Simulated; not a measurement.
# Co in P-3m1, not its usual structure: which magnetic order is lowest, part 2 of 2

Aim: find out whether Co in P-3m1, not its usual structure carries moments, and which collinear order costs least.

Plane-wave spin-polarised DFT; first run at PBEsol; each input names its own settings.

So far, largest site moment (μB): step 2 (run 1 (ferro ++)) 1.67; step 3 (run 2 (antiferro +−)) 0.684; step 4 (run 3 (antiferro q=(0,0,1/2) +−+−)) 1.50; step 5 (run 4 (antiferro q=(0,1/2,1/2) +−−+)) 0.570.

This is not the structure that Co takes at ambient pressure and room temperature; it is a model or a phase of other conditions.

### Step 6. Run 5 (antiferro q=(0,1/2,0) +−−+)

Level of this step: PBEsol; plane-wave spin-polarised DFT, collinear, default PAW files, self-consistent single point.

A self-consistent run from these starting moments shows which magnetic state they lead to.

This order needs a doubled cell of 4 atoms.

This run holds the same structure in another cell (c 4.764 → 4.063 Å, α 58.5 → 90.0°, β 105.1 → 90.0°).

Contents of input.yaml:

```yaml
crystal:
  lattice:
    - [2.4873648738, 0.0, 0.0]
    - [-2.4873648738, 4.3082423384, 0.0]
    - [0.0, 0.0, 4.0632895034]
  atoms:
    - { symbol: Co, position: [0.66666667, 0.166666665, 0.259861], spin: 2.0 }
    - { symbol: Co, position: [0.66666667, 0.666666665, 0.259861], spin: -2.0 }
    - { symbol: Co, position: [0.33333333, 0.333333335, 0.740139], spin: -2.0 }
    - { symbol: Co, position: [0.33333333, 0.833333335, 0.740139], spin: 2.0 }
magnetization:
  spin_polarized: true
kpoints:
  mp_grid: { grid: [16, 8, 8] }
hamiltonian:
  xc: pbesol
scf:
  occupations: { method: fermi_dirac, width: 0.1 }
  lower_state_search: "off"
checkpoint:
  write: ground.run
  compress: false
  write_wavefunctions: false
  write_every: 100000
```

Launch:

```console
dft run input.yaml --threads 4 --pin off --max-ram 8192MiB --backend cpu --events-out ev --progress --plain --runs-dir out
```

Numbers of over 12 decimals in the logs are rounded to 6 here.

Output:

```text
[...]
Crystal: 4 atoms, lattice volume = 43.543 Å³
Basis set: ecut = 420 eV, 819 PW (Γ)
Bands: 46, of which v1, the nominal top of the filled ones, is band 34 counted from 1 (33 counted from 0)
Symmetry: 4 space group operations
[...]
k-points: 298 of 1024
[...]
Starting moments: Σ|m| = 8 μB on 4 of 4 sites
[...]
Per-site moments (μB) at R_I (Å): [(3.3164044187187497e-6, 0.999469), (-3.3164044187187492e-6, 0.999469), (-3.316404418489855e-6, 0.999469), (3.316404418489855e-6, 0.999469)]
Free energy (F): -20371.129404 eV
[...]
Internal energy: -20370.756345 eV  (E = F + TS)
E sigma→0 (E₀):  -20370.942874 eV
Entropy (-TS):   -0.373059 eV (-93.265 meV/atom)
Fermi energy:    18.364347 eV
[...]
[key lines of the parts left out:]
SCF converged after 26 iterations
Magnetization: 0.0000 μB (34.0000 up, 34.0000 down)
```

Wall time 19 s (4 threads of Arm Neoverse V2, shared host); peak memory 0.86 GiB; 74 s of CPU time.

The run ends non-magnetic by the rule used here (no moment over 0.15 μB; the largest is 0.000), 197 meV an atom above the first run in free energy.

### Step 7. Order 6, typed as antiferro q=(0,1/2,1/2) +−+−

This order needs a doubled cell of 4 atoms.

input.yaml, the sections that differ from step 6:

```yaml
crystal:
  lattice:
    - [2.4873648738, 0.0, 0.0]
    - [-2.4873648738, 4.3082423384, 0.0]
    - [-1.2436824369, 2.1541211692, 4.0632895034]
  atoms:
    - { symbol: Co, position: [0.66666667, 0.036736165, 0.259861], spin: 2.0 }
    - { symbol: Co, position: [0.66666667, 0.536736165, 0.259861], spin: -2.0 }
    - { symbol: Co, position: [0.33333333, 0.963263835, 0.740139], spin: 2.0 }
    - { symbol: Co, position: [0.33333333, 0.463263835, 0.740139], spin: -2.0 }
kpoints:
  mp_grid: { grid: [15, 15, 15] }
# magnetization, hamiltonian, scf, checkpoint: as in step 6
```

Output:

```text
[...]
Crystal: 4 atoms, lattice volume = 43.543 Å³
Basis set: ecut = 420 eV, 823 PW (Γ)
Bands: 46, of which v1, the nominal top of the filled ones, is band 34 counted from 1 (33 counted from 0)
Symmetry: 4 space group operations
[...]
k-points: 904 of 3375
[...]
Starting moments: Σ|m| = 8 μB on 4 of 4 sites
[...]
SCF iter  22: F=-20371.141447 eV  HF=-20371.141447 eV  |F-HF|=1.43e-9  |Δ(HF+E_count)|=   4.61e-8  Δρ=2.34e-6 (↑2.34e-6 ↓2.34e-6)  dr2=1.58e-9  dr2_m=1.19e-9  M=0.000 μB ∫|m|=2.503 μB  ethr=4.78e-12  ⟨swp⟩=1.0  Hψ=135726  notcnv=0
SCF 1 converged in 22 iterations: F = -20371.141447 eV  dr2 = 1.58e-9
[...]
SCF converged after 22 iterations
Magnetization: 0.0000 μB (34.0000 up, 34.0000 down)
Absolute magnetization: 2.5034 μB (∫|ρ↑−ρ↓|, with the PAW one-centre terms)
[...]
Per-site moments (μB) at R_I (Å): [(0.610278, 0.999469), (-0.610278, 0.999469), (0.610278, 0.999469), (-0.610278, 0.999469)]
Free energy (F): -20371.141447 eV
[...]
Internal energy: -20370.795937 eV  (E = F + TS)
E sigma→0 (E₀):  -20370.968692 eV
Entropy (-TS):   -0.345510 eV (-86.377 meV/atom)
Fermi energy:    18.380550 eV
[...]
```

It took 42 s on 4 threads; peak memory 2 GiB.

The run ends antiferromagnetic, with moments up to 0.610 μB, 194 meV an atom above the first run in free energy.

For the largest site moment, step 5 gave 0.570 μB; this run, with start moments [2.0, -2.0, 2.0, -2.0] μB and initial order antiferro q=(0,1/2,1/2) +-+-, gives 0.610 μB (+7 %).

### Step 8. The states side by side

Lowest of the starts tried; no proof of the ground state; «order kept» is no where a typed moment turned over or fell under 0.15 μB. Ranking, by row:

```tsv
typed order	final state	order kept	energy over the lowest (meV an atom)	energy (meV a magnetic atom)	largest moment (μB)	net moment (μB a cell)	atoms
ferro ++	ferromagnetic	yes	0	0	1.669	3.199	2
antiferro q=(0,0,1/2) +-+-	antiferromagnetic	yes	91.37	91.37	1.505	0	4
antiferro q=(0,1/2,1/2) +-+-	antiferromagnetic	yes	194	194	0.61	0	4
antiferro q=(0,1/2,1/2) +--+	antiferromagnetic	yes	194.9	194.9	0.57	0	4
antiferro +-	antiferromagnetic	yes	195.7	195.7	0.684	0	2
antiferro q=(0,1/2,0) +--+	non-magnetic	no	197	197	0	0	4
```

### Step 9. Against a Heisenberg model

Couplings from a run on the lowest state (constrained moments), the nearest shells, then any above a tenth of the largest J:

```tsv
pair	distance (Å)	mean J (meV)	range within the shell (meV)
Co–Co	2.42	25.3	0
Co–Co	2.49	17.4	0
Co–Co	2.55	13.7	0
Co–Co	3.47	2.76	0
Co–Co	3.56	0.904	0
Co–Co	4.06	4.24	0
Co–Co	4.27	1.06	0
Co–Co	4.31	1.38	0
```

With E = −Σ J e·e over ordered pairs, summed pair by pair out to 7.89 Å, the orders cost (meV a magnetic atom):

```tsv
typed order	self-consistent	from the couplings
ferro ++	0.0	0.0
antiferro q=(0,0,1/2) +-+-	91.4	90.3
antiferro q=(0,1/2,1/2) +-+-	194.0	292.6
antiferro q=(0,1/2,1/2) +--+	194.9	300.0
antiferro +-	195.7	274.1
```

### Step 10. Results

```json
{
  "lowest state found": "ferromagnetic (typed ferro ++)",
  "largest site moment in that state": "1.67 μB",
  "net moment a cell in that state": "3.2 μB",
  "next state": "antiferromagnetic, 91.4 meV a magnetic atom higher"
}
```

In words: Of the runs that finished, the ferromagnetic state from the start «ferro ++» lies lowest, with moments up to 1.67 μB, 91 meV a magnetic atom below the next, an antiferromagnetic state. 1 of 6 starts lost or turned typed moments, so their energies belong to the state reached, not the one typed. The couplings rank the orders otherwise than the self-consistent runs; why was not tested.

To bear in mind: The k meshes of the cells are not all equivalent, which blurs small differences. Only free energies at a smearing of 0.1 eV are compared; with states at the Fermi level the differences shift at zero width. Only 6 distinct end states were reached, which is no proof of the ground state: further patterns and wavevectors are not in the ranking. The cell is a computed entry of a database, at its computed volume; whether it is the phase that this substance takes at low temperature was not checked, so the results belong to this structure alone. The program's own search for lower states was off in the run that this rests on.

[Logs and program files are shortened in this print: banners, set-up blocks, solver, clock and traceback lines can be left out without a mark of their own.]

[Logs are printed without paths, hosts, clocks, repeated set-up lines and the standing remarks that a program may print on its own settings, such as how far it seeks lower states.]

[Hosts, paths, dates, database ids (printed as entryN), source tags and the programs' standing remarks are cut or masked in the printed files.]

[Where a cell is said to come from a database of computed structures, the database is the Materials Project.]
